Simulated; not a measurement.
## K2CdSe2O6 (R-3m): G0W0 on DFT+U starts

How do the start's gap and the G0W0 gap of K2CdSe2O6 (R-3m) follow the U on Cd d?

Program: an electronic-structure code. Level of theory: G0W0 on a series of starts, plane waves, PAW. Results are calculated unless marked as measured.

Most raw output is cut from this account.

## 1. Starting point

Symmetry: R-3m, No. 166, trigonal system. The conventional cell has a = 5.698 Å, b = 5.698 Å, c = 18.949 Å, α = 90.00°, β = 90.00°, γ = 120.00°. Nearest to K lie 9 O at 2.79 to 3.03 Å. Nearest to Cd lie 6 O at 2.33 Å. Se has 3 O at 1.72 Å nearest. Nearest to O lie 1 Se at 1.72 Å and 1 Cd at 2.33 Å and 3 K at 2.79 to 3.03 Å. Farther neighbours and most contacts between anions are not listed.

Geometry: measured cell, ions relaxed with PBE. The runs that relaxed it are not among those shown.

## 2. Start PBE

G0W0 replaces the xc potential by the self-energy, built once from these orbitals. Only a window of levels is corrected, while the sums run over the empty bands that the input names. This step takes PAW set soft_1 files.

This step: G0W0 on PBE, plane waves, PAW; PAW set soft_1.

File input.yaml:

```yaml
crystal:
  lattice:
    - [2.84875, 1.6447265794, 6.3162]
    - [-2.84875, 1.6447265794, 6.3162]
    - [0.0, -3.2894531587, 6.3162]
  atoms:
    - { symbol: K, position: [0.8028368916, 0.8028368916, 0.8028368916] }
    - { symbol: K, position: [0.1971631084, 0.1971631084, 0.1971631084] }
    - { symbol: Cd, position: [0.0, 0.0, 0.0] }
    - { symbol: Se, position: [0.6229802507, 0.6229802507, 0.6229802507] }
    - { symbol: Se, position: [0.3770197493, 0.3770197493, 0.3770197493] }
    - { symbol: O, position: [0.7422192338, 0.269620956, 0.7422192338] }
    - { symbol: O, position: [0.7422192338, 0.7422192338, 0.269620956] }
    - { symbol: O, position: [0.269620956, 0.7422192338, 0.7422192338] }
    - { symbol: O, position: [0.2577807662, 0.730379044, 0.2577807662] }
    - { symbol: O, position: [0.730379044, 0.2577807662, 0.2577807662] }
    - { symbol: O, position: [0.2577807662, 0.2577807662, 0.730379044] }
kpoints:
  mp_grid: { grid: [4, 4, 4] }
hamiltonian:
  xc: pbe
  pseudopotentials: { kind: paw, paw: { folder: soft_1 } }
scf:
  occupations: { method: fixed }
gw:
  n_empty_bands: 740
  ecut_chi: 150.0
  qp_bands: [v3, c3]
  qp_kpoints: band_edges
  screening: { model: contour_deformation }
```

Launch:

```
dft run input.yaml --threads 2 --pin off --max-ram 92160MiB --backend cuda --events-out ev --progress --plain --runs-dir out --devices 1 --max-vram 13GiB
```

Run time: 82 s. Hardware: 1 × NVIDIA H100 80GB HBM3 (shared by 6 runs) with 2 threads of AMD EPYC 7R13 (Zen 3), shared host; peak memory 3 GiB.

Numbers from this step:

| Quantity | Value |
| --- | --- |
| bands summed | 793 |
| RPA ε∞ on this mesh (eigenvalues) | 2.590, 3.303, 3.303 |
| plane waves in the screening matrix | 739 |
| q-points in the mesh | 64 |
| G0W0 gap on the mesh | 5.810 eV |
| k of the valence top | 0, 0, -0.5 |
| k of the conduction bottom | 0, 0, 0 |
| starting gap on the mesh | 3.875 eV |
| Z at the valence top | 0.7632 |
| Z at the conduction bottom | 0.8306 |
| least direct G0W0 gap on the computed points | 5.977 eV |

The gap on the mesh goes from 3.87 eV to 5.81 eV, a correction of +1.93 eV. Between the two edge states, bare exchange in place of the xc potential would open the gap by 9.46 eV, and correlation takes back 7.52 eV.

## 3. Start PBE+U(Cd-d,2)

A Hubbard term shifts the chosen shell in the start, and with it the screening and the orbitals.

This step: G0W0 on PBE+U, plane waves, PAW; PAW set soft_1.

input.yaml, as its differences from that of step 2:

```diff
@@ -21,2 +21,5 @@
   xc: pbe
+  hubbard:
+    projectors: ortho-atomic
+    sites: [{ species: Cd, l: d, u_eff: 2.0 }]
   pseudopotentials: { kind: paw, paw: { folder: soft_1 } }
```

Elapsed: 65 s, on 1 × NVIDIA H100 80GB HBM3 (shared by 6 runs) with 2 threads; peak memory 3.1 GiB; 1.7 min of CPU time.

This step gave:

```
bands summed                                 : 793
RPA ε∞ on this mesh (eigenvalues)            : 2.587, 3.291, 3.291
plane waves in the screening matrix          : 739
q-points in the mesh                         : 64
G0W0 gap on the mesh                         : 5.831 eV
k of the valence top                         : 0, 0, -0.5
k of the conduction bottom                   : 0, 0, 0
starting gap on the mesh                     : 3.897 eV
Z at the valence top                         : 0.7635
Z at the conduction bottom                   : 0.8313
least direct G0W0 gap on the computed points : 5.992 eV
```

Against the run with 4×4×4 mesh, 740 empty bands, screening to 150 eV, PAW set soft_1 files on PBE, the gap moves by +0.02 eV, while the start moved by +0.02 eV.

## 4. Start PBE+U(Cd-d,6)

input.yaml, as its differences from that of step 3:

```diff
@@ -23,3 +23,3 @@
     projectors: ortho-atomic
-    sites: [{ species: Cd, l: d, u_eff: 2.0 }]
+    sites: [{ species: Cd, l: d, u_eff: 6.0 }]
   pseudopotentials: { kind: paw, paw: { folder: soft_1 } }
```

Elapsed: 98 s, on 1 × NVIDIA H100 80GB HBM3 (shared by 6 runs) with 2 threads; peak memory 3.1 GiB.

Numbers from this step:

| Quantity | Value |
| --- | --- |
| bands summed | 793 |
| RPA ε∞ on this mesh (eigenvalues) | 2.582, 3.273, 3.273 |
| plane waves in the screening matrix | 739 |
| G0W0 gap on the mesh | 5.874 eV |
| k of the valence top | 0, 0, -0.5 |
| k of the conduction bottom | 0, 0, 0 |
| starting gap on the mesh | 3.925 eV |
| least direct G0W0 gap on the computed points | 6.018 eV |

Against the run with 4×4×4 mesh, 740 empty bands, screening to 150 eV, PAW set soft_1 files on PBE+U(Cd-d,2), the gap moves by +0.04 eV, while the start moved by +0.03 eV.

## 5. Start PBE+U(Cd-d,10)

input.yaml, as its differences from that of step 4:

```diff
@@ -23,3 +23,3 @@
     projectors: ortho-atomic
-    sites: [{ species: Cd, l: d, u_eff: 6.0 }]
+    sites: [{ species: Cd, l: d, u_eff: 10.0 }]
   pseudopotentials: { kind: paw, paw: { folder: soft_1 } }
```

The job ended after 78 s (1 × NVIDIA H100 80GB HBM3 (shared by 6 runs) with 2 threads; peak memory 3.1 GiB; 2.2 min of CPU time).

Numbers from this step:

- bands summed: 793
- RPA ε∞ on this mesh (eigenvalues): 2.578, 3.259, 3.259
- plane waves in the screening matrix: 739
- G0W0 gap on the mesh: 5.910 eV
- k of the valence top: 0, 0, -0.5
- k of the conduction bottom: 0, 0, 0
- starting gap on the mesh: 3.940 eV
- least direct G0W0 gap on the computed points: 6.039 eV

Against the run with 4×4×4 mesh, 740 empty bands, screening to 150 eV, PAW set soft_1 files on PBE+U(Cd-d,6), the gap moves by +0.04 eV.

## 6. The series

All with 4×4×4 mesh, 740 empty bands, screening to 150 eV, PAW set soft_1 files. Times are wall times on 1 × NVIDIA H100 80GB HBM3 (shared by 6 runs) with 2 threads of AMD EPYC 7R13 (Zen 3), shared host, good to a factor of about two.

```
U on Cd d (eV)  starting gap (eV)  G0W0 gap (eV)  shift (eV)  mean RPA ε∞  time
             0               3.87           5.81       +1.93         3.07  82 s
             2               3.90           5.83       +1.93         3.06  65 s
             6               3.93           5.87       +1.95         3.04  98 s
            10               3.94           5.91       +1.97         3.03  78 s
```

## 7. Results

- PBE: start 3.87 eV, G0W0 5.81 eV
- PBE+U(Cd-d,2): start 3.90 eV, G0W0 5.83 eV
- PBE+U(Cd-d,6): start 3.93 eV, G0W0 5.87 eV
- PBE+U(Cd-d,10): start 3.94 eV, G0W0 5.91 eV
- known limits: not at the basis limit; d shell near the gap, gap tends to lie low; no spin-orbit coupling

In words: From 0 to 10 eV the starting gap changes by +0.07 eV and the G0W0 gap by +0.10 eV, while the mean ε∞ goes from 3.07 to 3.03. The correction stays positive over the whole series, so no start here reproduces itself. Bands and cutoff are finite, so the gap is not at the basis limit. The miss can reach some tenths of an eV and take either sign; the mesh is an error of its own. A d shell, filled or nearly so, lies near the gap. One-shot GW converges very slowly in bands there, not always from below, and on a semilocal start the gap tends to come out low; starts rich in exact exchange can overshoot instead. The many-body steps are scalar-relativistic: spin-orbit coupling is not in them.

[Paths, hosts, dates, memory and timing lines, banners, echoed tables and standing remarks are left out of the program output.]

[Logs are printed without paths, hosts, clocks, repeated set-up lines and the standing remarks that a program may print on its own settings, such as how far it seeks lower states.]

[Runs of the session that timed out or met a known fault of the program may be left out.]

[Cells called generated may have been cut or substituted from an entry of the Crystallography Open Database or the Materials Project.]

[Hosts, paths, dates, database ids (printed as entryN), source tags and the programs' standing remarks are cut or masked in the printed files.]
